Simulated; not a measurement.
# The substitutional impurity Ru_Al in Al2O3 (R-3c) at charge +1

One charge state (+1) of a substitutional impurity in Al2O3 (R-3c), run in a cell of 80 host atoms with 1 Al taken out and 1 Ru put in.

Program: an electronic-structure code. Level of theory: plane-wave PAW DFT, PBEsol; relaxation and single points of a defect supercell at fixed charge in a uniform background. Results are calculated unless marked as measured.

## (1) Set-up

The cell holds 80 atoms: 31 Al, 1 Ru and 48 O. Cell: a = 10.278 Å, b = 10.278 Å, c = 10.278 Å, α = 55.3°, β = 55.3°, γ = 55.3°. It derives from Al2O3 (space group R-3c). Nearest the centre at fractional (0.426, 0.426, 0.426): Ru2 at 0.00 Å, O49 at 1.86 Å, O20 at 1.86 Å, O26 at 1.86 Å, O47 at 1.97 Å, O25 at 1.97 Å, O18 at 1.97 Å, Al1 at 2.66 Å. The cell carries charge +1.

The host's dielectric constants go in as inputs: (3.29, 3.29, 3.26) for the electrons alone, (9.66, 9.66, 11.75) with the ions, from a response run on this crystal (DFPT, PBEsol) at that run's own cell.

The cell's shortest repeat is 9.5 Å.

## (2) Relaxing the atoms, PBEsol

Each atom starts 0.05 Å or so off its site in a random direction: a symmetric start keeps its symmetry, and would miss off-centre moves and Jahn–Teller distortions. Forces are taken at one point at (¼, ¼, ¼). The cell holds 1 electron fewer than the neutral one, with a uniform background that keeps it neutral on the whole.

A first try with fixed occupations did not converge (60 cycles in all, 24 s). This run has a Fermi–Dirac width of 0.01 eV.

qp1.relax_smeared/input.yaml reads:

```yaml
crystal:
  lattice:
    - [4.77330533, 2.75586912, 8.67524507]
    - [-4.77330533, 2.75586912, 8.67524507]
    - [0.0, -5.51173823, 8.67524507]
  atoms:
    - { symbol: Al, position: [0.3239766, 0.3239766, 0.3239766] }
    - { symbol: Ru, position: [0.4260234, 0.4260234, 0.4260234] }
    - { symbol: Al, position: [0.0739766, 0.0739766, 0.0739766] }
    - { symbol: Al, position: [0.1760234, 0.1760234, 0.1760234] }
    - { symbol: O, position: [0.22208415, 0.02791585, 0.375] }
    - { symbol: O, position: [0.47208415, 0.125, 0.27791585] }
    - { symbol: O, position: [0.02791585, 0.375, 0.22208415] }
    - { symbol: O, position: [0.375, 0.22208415, 0.02791585] }
    - { symbol: O, position: [0.125, 0.27791585, 0.47208415] }
    - { symbol: O, position: [0.27791585, 0.47208415, 0.125] }
    - { symbol: Al, position: [0.3239766, 0.3239766, 0.8239766] }
    - { symbol: Al, position: [0.4260234, 0.4260234, 0.9260234] }
    - { symbol: Al, position: [0.0739766, 0.0739766, 0.5739766] }
    - { symbol: Al, position: [0.1760234, 0.1760234, 0.6760234] }
    - { symbol: O, position: [0.22208415, 0.02791585, 0.875] }
    - { symbol: O, position: [0.47208415, 0.125, 0.77791585] }
    - { symbol: O, position: [0.02791585, 0.375, 0.72208415] }
    - { symbol: O, position: [0.375, 0.22208415, 0.52791585] }
    - { symbol: O, position: [0.125, 0.27791585, 0.97208415] }
    - { symbol: O, position: [0.27791585, 0.47208415, 0.625] }
    - { symbol: Al, position: [0.3239766, 0.8239766, 0.3239766] }
    - { symbol: Al, position: [0.4260234, 0.9260234, 0.4260234] }
    - { symbol: Al, position: [0.0739766, 0.5739766, 0.0739766] }
    - { symbol: Al, position: [0.1760234, 0.6760234, 0.1760234] }
    - { symbol: O, position: [0.22208415, 0.52791585, 0.375] }
    - { symbol: O, position: [0.47208415, 0.625, 0.27791585] }
    - { symbol: O, position: [0.02791585, 0.875, 0.22208415] }
    - { symbol: O, position: [0.375, 0.72208415, 0.02791585] }
    - { symbol: O, position: [0.125, 0.77791585, 0.47208415] }
    - { symbol: O, position: [0.27791585, 0.97208415, 0.125] }
    - { symbol: Al, position: [0.3239766, 0.8239766, 0.8239766] }
    - { symbol: Al, position: [0.4260234, 0.9260234, 0.9260234] }
    - { symbol: Al, position: [0.0739766, 0.5739766, 0.5739766] }
    - { symbol: Al, position: [0.1760234, 0.6760234, 0.6760234] }
    - { symbol: O, position: [0.22208415, 0.52791585, 0.875] }
    - { symbol: O, position: [0.47208415, 0.625, 0.77791585] }
    - { symbol: O, position: [0.02791585, 0.875, 0.72208415] }
    - { symbol: O, position: [0.375, 0.72208415, 0.52791585] }
    - { symbol: O, position: [0.125, 0.77791585, 0.97208415] }
    - { symbol: O, position: [0.27791585, 0.97208415, 0.625] }
    - { symbol: Al, position: [0.8239766, 0.3239766, 0.3239766] }
    - { symbol: Al, position: [0.9260234, 0.4260234, 0.4260234] }
    - { symbol: Al, position: [0.5739766, 0.0739766, 0.0739766] }
    - { symbol: Al, position: [0.6760234, 0.1760234, 0.1760234] }
    - { symbol: O, position: [0.72208415, 0.02791585, 0.375] }
    - { symbol: O, position: [0.97208415, 0.125, 0.27791585] }
    - { symbol: O, position: [0.52791585, 0.375, 0.22208415] }
    - { symbol: O, position: [0.875, 0.22208415, 0.02791585] }
    - { symbol: O, position: [0.625, 0.27791585, 0.47208415] }
    - { symbol: O, position: [0.77791585, 0.47208415, 0.125] }
    - { symbol: Al, position: [0.8239766, 0.3239766, 0.8239766] }
    - { symbol: Al, position: [0.9260234, 0.4260234, 0.9260234] }
    - { symbol: Al, position: [0.5739766, 0.0739766, 0.5739766] }
    - { symbol: Al, position: [0.6760234, 0.1760234, 0.6760234] }
    - { symbol: O, position: [0.72208415, 0.02791585, 0.875] }
    - { symbol: O, position: [0.97208415, 0.125, 0.77791585] }
    - { symbol: O, position: [0.52791585, 0.375, 0.72208415] }
    - { symbol: O, position: [0.875, 0.22208415, 0.52791585] }
    - { symbol: O, position: [0.625, 0.27791585, 0.97208415] }
    - { symbol: O, position: [0.77791585, 0.47208415, 0.625] }
    - { symbol: Al, position: [0.8239766, 0.8239766, 0.3239766] }
    - { symbol: Al, position: [0.9260234, 0.9260234, 0.4260234] }
    - { symbol: Al, position: [0.5739766, 0.5739766, 0.0739766] }
    - { symbol: Al, position: [0.6760234, 0.6760234, 0.1760234] }
    - { symbol: O, position: [0.72208415, 0.52791585, 0.375] }
    - { symbol: O, position: [0.97208415, 0.625, 0.27791585] }
    - { symbol: O, position: [0.52791585, 0.875, 0.22208415] }
    - { symbol: O, position: [0.875, 0.72208415, 0.02791585] }
    - { symbol: O, position: [0.625, 0.77791585, 0.47208415] }
    - { symbol: O, position: [0.77791585, 0.97208415, 0.125] }
    - { symbol: Al, position: [0.8239766, 0.8239766, 0.8239766] }
    - { symbol: Al, position: [0.9260234, 0.9260234, 0.9260234] }
    - { symbol: Al, position: [0.5739766, 0.5739766, 0.5739766] }
    - { symbol: Al, position: [0.6760234, 0.6760234, 0.6760234] }
    - { symbol: O, position: [0.72208415, 0.52791585, 0.875] }
    - { symbol: O, position: [0.97208415, 0.625, 0.77791585] }
    - { symbol: O, position: [0.52791585, 0.875, 0.72208415] }
    - { symbol: O, position: [0.875, 0.72208415, 0.52791585] }
    - { symbol: O, position: [0.625, 0.77791585, 0.97208415] }
    - { symbol: O, position: [0.77791585, 0.97208415, 0.625] }
  host:
    repeats: [2, 2, 2]
    atoms:
      - { symbol: Al, position: [0.6479532, 0.6479532, 0.6479532] }
      - { symbol: Al, position: [0.8520468, 0.8520468, 0.8520468] }
      # ... 8 more atoms of the perfect host
total_charge: 1
basis:
  ecutwfc: 420
  xc_grid: 2
hamiltonian:
  xc: pbesol
  pseudopotentials: { kind: paw, paw: { folder: soft_1 }, xc_functional: pbe }
kpoints:
  mp_grid: { grid: [1, 1, 1], shift: [0.25, 0.25, 0.25] }
scf:
  occupations: { method: fermi_dirac, width: 0.01 }
  max_iter: 60
output:
  forces: true
  charged_corrections:
    epsilon: [3.29, 3.29, 3.26]
    static_epsilon: [9.66, 9.66, 11.75]
    defect_position: [0.426023, 0.426023, 0.426023]
relax:
  f_tol: 0.02
  max_steps: 80
  random_displacement: { amplitude: 0.05, seed: 9180 }
checkpoint:
  write: "../qp1.relax_smeared.run"
  compress: false
  write_wavefunctions: true
  write_every: 100000
```

Launch:

```bash
> dft run input.yaml --threads 4 --pin off --max-ram 15073MiB --backend cpu --events-out ev --progress --plain --runs-dir out
```

Numbers of over 12 decimals in the logs are rounded to 6 here.

What it wrote:

```text
[... repeated set-up lines and file paths are left out, and long positions are rounded to six places ...]
Engine: dft, aarch64-unknown-linux-gnu
Pseudopotentials: kind: paw
Pseudopotential: Al, paw, valence charge 3, recommended cutoff 420 eV (normal), soft_1/Al.paw
Pseudopotential: Ru, paw, valence charge 16, recommended cutoff 420 eV (normal), soft_1/Ru.paw
Pseudopotential: O, paw, valence charge 6, recommended cutoff 420 eV (normal), soft_1/O.paw
Functional definition: PBEsol
  exchange = pbesol_x
  correlation = pbesol_c
Crystal: 80 atoms, lattice volume = 684.717 Å³
Basis set: ecut = 420 eV, 13355 PW (Γ), exchange–correlation on 144×144×144 points (8 copies of the dense FFT grid, shifted against one another)
Bands: 278, of which v1, the nominal top of the filled ones, is band 198 counted from 1 (197 counted from 0)
Symmetry: 1 space group operations
k-points: 1
Non-local potential: Al, projectors of the file, l = 0: 2, l = 1: 2, l = 2: 1
Non-local potential: Ru, projectors of the file, l = 0: 3, l = 1: 2, l = 2: 2, l = 3: 1
Non-local potential: O, projectors of the file, l = 0: 2, l = 1: 2, l = 2: 1
PAW form: soft (Blöchl's): semilocal exchange-correlation on the pseudo side does not see the compensation charge
PAW frozen core: Al, regenerated for the run's functional, and the local potential with it (the file was generated under x = pbe(κ = 0.804, μ = 0.219515), c = pbe(β = 0.066725))
PAW frozen core: Ru, regenerated for the run's functional, and the local potential with it (the file was generated under x = pbe(κ = 0.804, μ = 0.219515), c = pbe(β = 0.066725))
PAW frozen core: O, regenerated for the run's functional, and the local potential with it (the file was generated under x = pbe(κ = 0.804, μ = 0.219515), c = pbe(β = 0.066725))
PAW one-centre angular grid: Al, 110 points (default); XC on 64 Gauss nodes
PAW one-centre angular grid: Ru, 590 points (default); XC on 64 Gauss nodes
PAW one-centre angular grid: O, 110 points (default); XC on 64 Gauss nodes
Initial density: superposition of atomic densities (chi_scale 0.1, normalization cell, long waves kept (reshape's long-wave potential 0.28 eV rms))
Initial wavefunctions: pseudopotential atomic-orbital guess
Functional: x = pbesol(κ = 0.804, μ = 0.123457), c = pbesol(β = 0.046)
SCF iter   1: F=—  HF=-49149.894830 eV  |F-HF|=—  |Δ(HF+E_count)|=         —  Δρ=1.23e-1  dr2=9.46e1  ethr=3.10e-3  ⟨swp⟩=6.0  Hψ=1173  notcnv=0  defer=57
preconditioner: auto → Resta (q_TF=auto, 2.490 Å⁻¹)  ε∞=3.4  [insulator: Δε(μ)=0.128 eV  Ē_g=17.919 eV  σ=0.010 eV  W_gap=1.00  n_scr=174 (ndim 8)  ℏωp=28.0 eV  f_vac=0.000  D(μ)=0.67/eV (n_scr^D=0)  ε∞_Penn≈3.4]
SCF iter   2: F=—  HF=-49126.638413 eV  |F-HF|=—  |Δ(HF+E_count)|=    2.33e1  Δρ=5.29e-2  dr2=1.49e1  ethr=3.10e-3  ⟨swp⟩=2.0  Hψ=522  notcnv=0  defer=75
SCF iter   3: F=—  HF=-49123.906827 eV  |F-HF|=—  |Δ(HF+E_count)|=    2.73e0  Δρ=3.80e-2  dr2=3.90e0  ethr=3.10e-3  ⟨swp⟩=2.0  Hψ=406  notcnv=0  defer=75
SCF iter   4: F=—  HF=-49122.991683 eV  |F-HF|=—  |Δ(HF+E_count)|=   9.15e-1  Δρ=3.13e-2  dr2=2.69e0  ethr=9.85e-4  ⟨swp⟩=2.0  Hψ=521  notcnv=0  defer=75
SCF iter   5: F=—  HF=-49123.015781 eV  |F-HF|=—  |Δ(HF+E_count)|=   2.41e-2  Δρ=2.36e-2  dr2=1.35e0  ethr=6.78e-4  ⟨swp⟩=3.0  Hψ=407  notcnv=0  defer=75
SCF iter   6: F=—  HF=-49123.065619 eV  |F-HF|=—  |Δ(HF+E_count)|=   4.98e-2  Δρ=2.91e-2  dr2=2.08e0  ethr=3.41e-4  ⟨swp⟩=2.0  Hψ=520  notcnv=0  defer=75
SCF iter   7: F=—  HF=-49122.843560 eV  |F-HF|=—  |Δ(HF+E_count)|=   2.22e-1  Δρ=1.61e-2  dr2=6.50e-1  ethr=3.41e-4  ⟨swp⟩=2.0  Hψ=205  notcnv=0  defer=75
SCF iter   8: F=—  HF=-49122.858208 eV  |F-HF|=—  |Δ(HF+E_count)|=   1.46e-2  Δρ=1.98e-2  dr2=9.35e-1  ethr=1.64e-4  ⟨swp⟩=2.0  Hψ=403  notcnv=0  defer=75
SCF iter   9: F=—  HF=-49122.727838 eV  |F-HF|=—  |Δ(HF+E_count)|=   1.30e-1  Δρ=1.19e-2  dr2=3.54e-1  ethr=1.64e-4  ⟨swp⟩=2.0  Hψ=322  notcnv=0  defer=75
SCF iter  10: F=—  HF=-49122.746613 eV  |F-HF|=—  |Δ(HF+E_count)|=   1.88e-2  Δρ=1.87e-2  dr2=7.92e-1  ethr=8.93e-5  ⟨swp⟩=2.0  Hψ=403  notcnv=0  defer=75  recentre
SCF iter  11: F=—  HF=-49122.706817 eV  |F-HF|=—  |Δ(HF+E_count)|=   3.98e-2  Δρ=1.05e-2  dr2=2.60e-1  ethr=8.93e-5  ⟨swp⟩=2.0  Hψ=403  notcnv=0  defer=75
SCF iter  12: F=—  HF=-49122.702330 eV  |F-HF|=—  |Δ(HF+E_count)|=   4.49e-3  Δρ=9.46e-3  dr2=2.33e-1  ethr=6.57e-5  ⟨swp⟩=2.0  Hψ=205  notcnv=0  defer=75
SCF iter  13: F=—  HF=-49122.694520 eV  |F-HF|=—  |Δ(HF+E_count)|=   7.81e-3  Δρ=3.63e-3  dr2=3.48e-2  ethr=5.89e-5  ⟨swp⟩=1.0  Hψ=203  notcnv=0  defer=75
SCF iter  14: F=—  HF=-49122.693682 eV  |F-HF|=—  |Δ(HF+E_count)|=   8.37e-4  Δρ=1.90e-3  dr2=9.24e-3  ethr=8.78e-6  ⟨swp⟩=1.0  Hψ=203  notcnv=0  defer=75
SCF iter  15: F=—  HF=-49122.694454 eV  |F-HF|=—  |Δ(HF+E_count)|=   7.71e-4  Δρ=2.63e-3  dr2=1.83e-2  ethr=2.33e-6  ⟨swp⟩=1.0  Hψ=203  notcnv=0  defer=75
SCF iter  16: F=—  HF=-49122.694492 eV  |F-HF|=—  |Δ(HF+E_count)|=   3.82e-5  Δρ=2.53e-3  dr2=1.67e-2  ethr=2.33e-6  ⟨swp⟩=1.0  Hψ=203  notcnv=0  defer=75
SCF iter  17: F=—  HF=-49122.693867 eV  |F-HF|=—  |Δ(HF+E_count)|=   6.25e-4  Δρ=8.23e-4  dr2=1.65e-3  ethr=2.33e-6  ⟨swp⟩=1.0  Hψ=203  notcnv=0  defer=75
SCF iter  18: F=—  HF=-49122.693824 eV  |F-HF|=—  |Δ(HF+E_count)|=   4.36e-5  Δρ=3.00e-4  dr2=2.31e-4  ethr=4.17e-7  ⟨swp⟩=1.0  Hψ=203  notcnv=0  defer=75
SCF iter  19: F=—  HF=-49122.693822 eV  |F-HF|=—  |Δ(HF+E_count)|=   1.74e-6  Δρ=2.41e-4  dr2=1.59e-4  ethr=5.83e-8  ⟨swp⟩=1.0  Hψ=203  notcnv=0  defer=75
SCF iter  20: F=-49122.693811 eV  HF=-49122.693815 eV  |F-HF|=4.63e-6  |Δ(HF+E_count)|=   6.48e-6  Δρ=4.59e-5  dr2=6.30e-6  ethr=2.53e-9  ⟨swp⟩=3.0  Hψ=685  notcnv=0
SCF 1 converged in 20 iterations: F = -49122.693811 eV  dr2 = 6.30e-6
  greatest PAW one-centre occupation: 1.000 electrons in one spin orbital (limit 2), on the Ru atom at site 1 (counted from 0), in its partial waves of l = 0
relax step   1: F+E_penalty+E_count = -49122.69381081 eV  Δ(F+E_penalty+E_count) = +0.000e0 eV  max|allowed force component| = 2.213e0 eV/Å  Δτ_max = 0.0000 Å  (20 SCF iters, dr2 threshold 1.00e-5 eV, accepted)
[... the SCF cycles and remarks between the steps are left out from here to the last step ...]
relax step   2: F+E_penalty+E_count = -49124.42641168 eV  Δ(F+E_penalty+E_count) = -1.733e0 eV  max|allowed force component| = 1.326e0 eV/Å  Δτ_max = 0.0687 Å  (17 SCF iters, dr2 threshold 1.00e-4 eV, accepted)
relax step   3: F+E_penalty+E_count = -49125.22023518 eV  Δ(F+E_penalty+E_count) = -7.938e-1 eV  max|allowed force component| = 1.218e-1 eV/Å  Δτ_max = 0.0616 Å  (16 SCF iters, dr2 threshold 1.00e-4 eV, accepted)
relax step   4: F+E_penalty+E_count = -49125.22578007 eV  Δ(F+E_penalty+E_count) = -5.545e-3 eV  max|allowed force component| = 2.758e-2 eV/Å  Δτ_max = 0.0129 Å  (18 SCF iters, dr2 threshold 9.28e-7 eV, accepted)
SCF iter   1: F=—  HF=-49125.225637 eV  |F-HF|=—  |Δ(HF+E_count)|=         —  Δρ=1.45e-3  dr2=5.84e-3  ethr=3.81e-6  ⟨swp⟩=4.0  Hψ=456  notcnv=0  defer=75
SCF iter   2: F=—  HF=-49125.232096 eV  |F-HF|=—  |Δ(HF+E_count)|=   6.46e-3  Δρ=9.10e-3  dr2=2.18e-1  ethr=1.47e-6  ⟨swp⟩=2.0  Hψ=521  notcnv=0  defer=75  recentre
SCF iter   3: F=—  HF=-49125.225535 eV  |F-HF|=—  |Δ(HF+E_count)|=   6.56e-3  Δρ=6.27e-4  dr2=1.02e-3  ethr=1.47e-6  ⟨swp⟩=2.0  Hψ=404  notcnv=0  defer=75
SCF iter   4: F=—  HF=-49125.225501 eV  |F-HF|=—  |Δ(HF+E_count)|=   3.48e-5  Δρ=1.17e-4  dr2=6.72e-5  ethr=2.57e-7  ⟨swp⟩=1.0  Hψ=203  notcnv=0  defer=75
SCF iter   5: F=—  HF=-49125.225986 eV  |F-HF|=—  |Δ(HF+E_count)|=   4.86e-4  Δρ=4.69e-4  dr2=5.41e-4  ethr=1.70e-8  ⟨swp⟩=2.0  Hψ=401  notcnv=0  defer=75
SCF iter   6: F=—  HF=-49125.225978 eV  |F-HF|=—  |Δ(HF+E_count)|=   8.19e-6  Δρ=4.14e-4  dr2=4.63e-4  ethr=1.70e-8  ⟨swp⟩=2.0  Hψ=400  notcnv=0  defer=75
SCF iter   7: F=—  HF=-49125.225967 eV  |F-HF|=—  |Δ(HF+E_count)|=   1.09e-5  Δρ=1.82e-4  dr2=7.46e-5  ethr=1.70e-8  ⟨swp⟩=1.0  Hψ=203  notcnv=0  defer=75
SCF iter   8: F=—  HF=-49125.225965 eV  |F-HF|=—  |Δ(HF+E_count)|=   1.61e-6  Δρ=1.14e-4  dr2=3.39e-5  ethr=1.70e-8  ⟨swp⟩=1.0  Hψ=203  notcnv=0  defer=75
SCF iter   9: F=—  HF=-49125.225965 eV  |F-HF|=—  |Δ(HF+E_count)|=   9.28e-7  Δρ=5.60e-5  dr2=7.74e-6  ethr=8.57e-9  ⟨swp⟩=1.0  Hψ=203  notcnv=0  defer=75
SCF iter  10: F=—  HF=-49125.225964 eV  |F-HF|=—  |Δ(HF+E_count)|=   2.65e-7  Δρ=8.53e-6  dr2=4.38e-7  ethr=1.96e-9  ⟨swp⟩=1.0  Hψ=203  notcnv=0  defer=75
SCF iter  11: F=—  HF=-49125.225964 eV  |F-HF|=—  |Δ(HF+E_count)|=   3.12e-8  Δρ=5.18e-6  dr2=1.76e-7  ethr=1.11e-10  ⟨swp⟩=1.0  Hψ=203  notcnv=0  defer=75
SCF iter  12: F=—  HF=-49125.225964 eV  |F-HF|=—  |Δ(HF+E_count)|=   7.44e-8  Δρ=3.76e-5  dr2=3.80e-6  ethr=2.53e-11  ⟨swp⟩=4.0  Hψ=681  notcnv=0  recentre
SCF iter  13: F=-49125.225964 eV  HF=-49125.225964 eV  |F-HF|=1.12e-8  |Δ(HF+E_count)|=   1.04e-7  Δρ=1.53e-6  dr2=1.41e-8  ethr=2.53e-11  ⟨swp⟩=2.0  Hψ=881  notcnv=0
SCF 5 converged in 13 iterations: F = -49125.225964 eV  dr2 = 1.41e-8
relax step   5: F+E_penalty+E_count = -49125.22596421 eV  Δ(F+E_penalty+E_count) = -1.841e-4 eV  max|allowed force component| = 4.123e-3 eV/Å  Δτ_max = 0.0018 Å  (13 SCF iters, accepted)
NSCF: frozen V_eff on 1 k-points
the band table was solved once a step of the walk had ended and its energy, with any forces and stress, was formed, with the checks that follow a solve (1325 applications of the Hamiltonian). They found nothing against the state; [...]
SCF converged after 13 iterations
Free energy (F): -49125.225964 eV
Harris-Foulkes:  -49125.225964 eV  (|F-HF|=1.12e-8)
Internal energy: -49125.191743 eV  (E = F + TS)
E sigma→0 (E₀):  -49125.208853 eV
Entropy (-TS):   -0.034222 eV (-0.428 meV/atom)
Fermi energy:    9.241842 eV
--- Per-component energies (eV) ---
  E_band       = 247.693171
  E_kinetic    = 9510.793635
  E_local      = -18339.120096  (includes V_loc(G=0)·N_el)
  E_nonlocal   = 3230.877063
  E_hartree    = 6966.757268
  E_xc         = -4798.710369
  E_vxc        = -5582.632763  (∫ρ·V_xc dr)
  E_paw        = -25159.950362  (= ΣΔE_a)
  E_vpaw       = -2505.778979  (= ΣTr[D̂ρ^β])
  E_aug_tail   = 0.038847  (compensation charges beyond the density's cutoff)
  E_ewald      = -20538.418156
  E_core_change = 2.540427  (= ΣΔE_core)
  E_smearing   = -0.034222  (= −TS)
  E_closure    = 0.000000  (closes the sum)
  E_deformation_potential = 18.804681  (in the stress; not in F)
  Σ components = -49125.225964   (vs F -49125.225964, Δ=0.00e0)
--- Forces (eV/Å), atoms counted from 1 ---
  atom   1  Al    -0.00000010    -0.00070105     0.00320590
  atom   2  Ru     0.00043117     0.00116900    -0.00412257
  [... 15 atoms left out ...]
  atom  18  O      0.00103222    -0.00164722    -0.00090525
  [... 1 atom left out ...]
  atom  20  O     -0.00055382     0.00188088     0.00039156
  [... 4 atoms left out ...]
  atom  25  O     -0.00123078     0.00043014    -0.00005401
  atom  26  O      0.00137708    -0.00002784    -0.00151166
  [... 20 atoms left out ...]
  atom  47  O     -0.00139325     0.00138065     0.00173941
  [... 1 atom left out ...]
  atom  49  O     -0.00190823    -0.00098216    -0.00034955
  [... 3 atoms left out ...]
  atom  53  Al     0.00108652    -0.00192272    -0.00173125
  [... 9 atoms left out ...]
  atom  63  Al    -0.00124954     0.00000904     0.00017990
  [... 17 atoms left out ...]
  max |Σ_I F_I| component: 1.14e-5 eV/Å
--- Charged-cell corrections in eV (Makov–Payne, q = +1.000 e, ε = [9.660, 9.660, 11.750]) ---
  F (periodic)     = -49125.225964  (uncorrected; the corrections below are reported, never added to it)
  E_corr1          = +0.228800  (monopole, q²α_M/2ε̄L, of the cell on which ε is isotropic)
  F Makov-Payne    = -49124.997165  (F + E_corr1; no measured alignment; for a localised charge, not one spread in a band: unchecked)
  no potential alignment in this run, which stands beside a crystal: run the host's input off dft write-host-input, and read the two finished runs by dft place-levels (neither reads a slab, a wire or a sheet, whose cell leaves a vacuum)
--- Band table (eV) ---
  k-point 0: bands = ["-64.0414", "-34.2222", "-34.0504", "-34.0494", [... 270 left out ...] "20.7029", "20.7824", "20.8139", "20.9577"]
--- Relaxed structure (5 steps of the walk, 5 accepted, 0 SCFs on fresh bases) ---
  F+E_penalty+E_count = -49125.22596421 eV   max|allowed force component| = 4.123e-3 eV/Å
  atoms:
    - { symbol: Al, position: [0.320443, 0.319876, 0.320825] }
    - { symbol: Ru, position: [0.423632, 0.423082, 0.424054] }
    [... 15 atoms left out ...]
    - { symbol: O, position: [0.376558, 0.213369, 0.530230] }
    [... 1 atom left out ...]
    - { symbol: O, position: [0.273665, 0.470958, 0.633307] }
    [... 4 atoms left out ...]
    - { symbol: O, position: [0.213918, 0.529260, 0.376961] }
    - { symbol: O, position: [0.471537, 0.632314, 0.274099] }
    [... 20 atoms left out ...]
    - { symbol: O, position: [0.529832, 0.375968, 0.214329] }
    [... 1 atom left out ...]
    - { symbol: O, position: [0.632894, 0.273089, 0.471954] }
    [... 3 atoms left out ...]
    - { symbol: Al, position: [0.577834, 0.066618, 0.578201] }
    [... 9 atoms left out ...]
    - { symbol: Al, position: [0.577818, 0.577241, 0.067568] }
    [... 17 atoms left out ...]
```

Wall time 61 s (4 threads of Arm Neoverse V2, shared host); peak memory 1.4 GiB; 3.8 min of CPU time.

Relaxation path:

| step | energy less that of the first step (eV) | largest force component (eV/Å) |
| --- | --- | --- |
| 1 | 0.0000 | 2.2134 |
| 2 | -1.7326 | 1.3255 |
| 3 | -2.5264 | 0.1218 |
| 4 | -2.5320 | 0.0276 |
| 5 | -2.5322 | 0.0041 |

The atoms that moved most (Å, from the sites as typed, ahead of the random displacement, the mean shift of all atoms taken out):

| atom | dx | dy | dz | length |
| --- | --- | --- | --- | --- |
| Al1 | 0.000 | 0.000 | -0.095 | 0.095 |
| O25 | -0.048 | -0.026 | -0.043 | 0.070 |
| O47 | 0.002 | 0.054 | -0.043 | 0.070 |
| O18 | 0.046 | -0.029 | -0.043 | 0.069 |
| Ru2 | 0.000 | 0.000 | -0.064 | 0.064 |
| O20 | -0.018 | -0.057 | 0.024 | 0.064 |
| O49 | 0.058 | 0.013 | 0.024 | 0.064 |
| O26 | -0.040 | 0.043 | 0.025 | 0.064 |

The largest force component ends at 0.0041 eV/Å, within the tolerance of 0.02 eV/Å. The energy fell by 2.53 eV, counted from the randomly displaced start.

Neighbours of Ru2 at the end:

| atom | distance (Å) |
| --- | --- |
| O26 | 1.953 |
| O20 | 1.953 |
| O49 | 1.953 |
| O18 | 1.995 |
| O25 | 1.995 |
| O47 | 1.996 |
| Al1 | 2.686 |
| Al33 | 2.845 |
| Al53 | 2.845 |
| Al63 | 2.845 |

[end of part 1 of 2]

[Logs are printed without paths, hosts, clocks, repeated set-up lines and the standing remarks that a program may print on its own settings, such as how far it seeks lower states.]

[Hosts, paths, dates, database ids (printed as entryN), source tags and the programs' standing remarks are cut or masked in the printed files.]

[A defect's name tells the site on which it was built; relaxed atoms can leave that site.]

[For some hosts the program warned that the k-mesh of the response run may be too coarse for force constants and the static dielectric constant; such warnings are not shown here.]
